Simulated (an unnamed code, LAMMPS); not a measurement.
# Amorphous ZrO2 at 4.68 g/cm^3 (84 atoms): relaxation and levels of theory

Which bonds does the relaxation leave, and how do the Kohn-Sham gap, forces and pressure change with k-mesh and functional?

Calculated with the unnamed code: Kohn-Sham DFT, PBE, PAW (set soft_2), plane waves; cutoff 420 eV, Γ point, fermi-dirac smearing of 0.025 eV.

**The cell**

Density at the start: 4.68 g/cm³. The cell holds 84 atoms: 28 Zr and 56 O. Cell: a = 10.697 Å, b = 10.697 Å, c = 10.697 Å, α = 90.0°, β = 90.0°, γ = 90.0°. 84 atoms (28 Zr, 56 O) placed at random at 4.68 g/cm³, melted at 5000 K for 10 ps at fixed volume with the Morse and Coulomb pair potential with partial charges (Pedone, Malavasi, Menziani, Cormack and Segre, J. Phys. Chem. B 110, 11780 (2006)). Quenched from 5000 K to 300 K at 50 K/ps and fixed volume, held 5 ps, then minimised at fixed cell.

The atoms were relaxed with PBE. The walk converged after 13 steps, with a largest force component of 0.0388 eV/Å; it began at an r.m.s. force component of 0.48 eV/Å. The energy fell by 31.5 meV an atom.

The input of the reference single point:

```yaml
crystal:
  lattice:
    - [10.6975, 0.0, 0.0]
    - [0.0, 10.6975, 0.0]
    - [0.0, 0.0, 10.6975]
  atoms:
    - { symbol: Zr, position: [0.93481, 0.53672, 0.90933] }
    - { symbol: Zr, position: [0.67371, 0.55325, 0.38524] }
    - { symbol: Zr, position: [0.50246, 0.06527, 0.1267] }
    - { symbol: Zr, position: [0.34692, 0.19807, 0.88321] }
    [... 78 atom lines left out ...]
    - { symbol: O, position: [0.9014, 0.18995, 0.25835] }
    - { symbol: O, position: [0.32191, 0.73898, 0.01197] }
kpoints:
  mp_grid: { grid: [1, 1, 1] }
hamiltonian:
  xc: pbe
scf:
  occupations: { method: fermi_dirac, width: 0.025 }
output:
  forces: true
  stress: true
  populations: true
  dos:
    method: { smearing: { sigma: 0.08 } }
    de: 0.05
    projected: { site_lists: { O: [O], Zr: [Zr] } }
  eigenvalues: true
  write_density: true
  write_potential: true
  volumetric_format: npy
```

**Bonds after relaxation**

Bonds by pair of elements; cutoffs follow the first minimum of g(r), held within bounds set by covalent radii, and pairs that aren't listed don't count as bonded:

```tsv
pair A-B	cutoff (Å)	bonds	mean length (Å)	spread (Å)	shortest (Å)	B about A	A about B
O-Zr	2.83	168	2.17	0.146	1.88	3	6
```

How many atoms have how many bonded neighbours:

```tsv
element	mean	2	3	4	5	6	7
O	3	8	40	8	0	0	0
Zr	6	0	0	0	6	16	6
```

**Levels of theory**

Single points at the relaxed geometry:

| functional | k-mesh | Kohn-Sham gap (eV) | pressure (GPa) | r.m.s. force component (eV/Å) | SCF cycles | time |
| --- | --- | --- | --- | --- | --- | --- |
| PBE | 1×1×1 | 3.670 | -5.59 | 0.012 | 10 | 23 s |
| PBE | 2×2×2 | 3.668 | -5.58 | 0.016 | 10 | 3.9 min |
| HSE06 | 1×1×1 | 5.188 | -10.38 | 0.112 | 20 | 6.4 min |
| r2SCAN | 1×1×1 | 4.133 | -8.60 | 0.040 | 11 | 55 s |
| PBEsol | 1×1×1 | 3.609 | -10.30 | 0.069 | 11 | 24 s |

The gap is that between the highest filled and lowest empty Kohn-Sham level on the run's k-points. Cutoffs: 420 eV for PBE, HSE06 and PBEsol; 500 eV for r2SCAN. Times come from shared hosts and are rough.

**Findings**

By these cutoffs 71 % of O atoms have 3 and 57 % of Zr atoms have 6 neighbours. The Kohn-Sham gap is 3.67 eV with PBE on the 1×1×1 mesh and 3.67 eV on 2×2×2. On the 1×1×1 mesh HSE06 changes the gap by +1.52 eV against PBE. Carrying that shift over to the 2×2×2 mesh gives 3.67 + 1.52 = 5.19 eV, an estimate that takes the shift to be alike at all k-points. On the reference's mesh the gap changes with r2SCAN by +0.46 eV and PBEsol by -0.06 eV. Against the reference the pressure changes with HSE06 by -4.8 GPa, r2SCAN by -3.0 GPa and PBEsol by -4.7 GPa; a negative change means a smaller volume than PBE would take. The denser mesh moves the energy by -0.7 meV/atom and the pressure by +0.01 GPa.

Limits: All single points share the geometry relaxed with PBE. The density was set when the cell was made, as one point of a scan, and needn't be that of the real material. One sample; tail or defect levels can set the gap of a disordered cell. The quench rate of 50 K/ps is many orders above laboratory rates, so the cell is likely richer in defects and strain than a real sample. The network of bonds at the start is that of the classical potential that made the cell, and needn't be the one that DFT or experiment would give. In some runs the program notes that it cut back its work space to fit the memory limit, the exchange threshold is loose for the stress and the SCF threshold is loose for the stress.

Wall times in the study that this comes from, which may hold more runs than are used here (ZrO2, 84 atoms), on shared hosts:

| program | run | level | k-mesh | cutoff | hardware | wall time |
| --- | --- | --- | --- | --- | --- | --- |
| unnamed code | SCF | PBE | 1×1×1 | 420 eV | 4 threads of Arm Neoverse V1 | 16 s |
| unnamed code | relaxation of atoms | PBE | 1×1×1 | 420 eV | 4 threads of Arm Neoverse V1 | 2.3 min |
| unnamed code | SCF and DOS | PBE | 1×1×1 | 420 eV | 4 threads of Arm Neoverse V1 | 23 s |
| unnamed code | SCF and DOS | PBE | 2×2×2 | 420 eV | 4 threads of Arm Neoverse V1 | 3.9 min |
| unnamed code | SCF and DOS | HSE06 | 1×1×1 | 420 eV | 4 threads of Arm Neoverse V1 | 6.4 min |
| unnamed code | SCF and DOS | r2SCAN | 1×1×1 | 500 eV | 4 threads of Arm Neoverse V1 | 55 s |
| unnamed code | SCF and DOS | PBEsol | 1×1×1 | 420 eV | 4 threads of Arm Neoverse V1 | 24 s |

[Logs are printed without paths, hosts, clocks, repeated set-up lines and the standing remarks that a program may print on its own settings, such as how far it seeks lower states.]

[Hosts, paths, dates, database ids (printed as entryN), source tags and the programs' standing remarks are cut or masked in the printed files.]
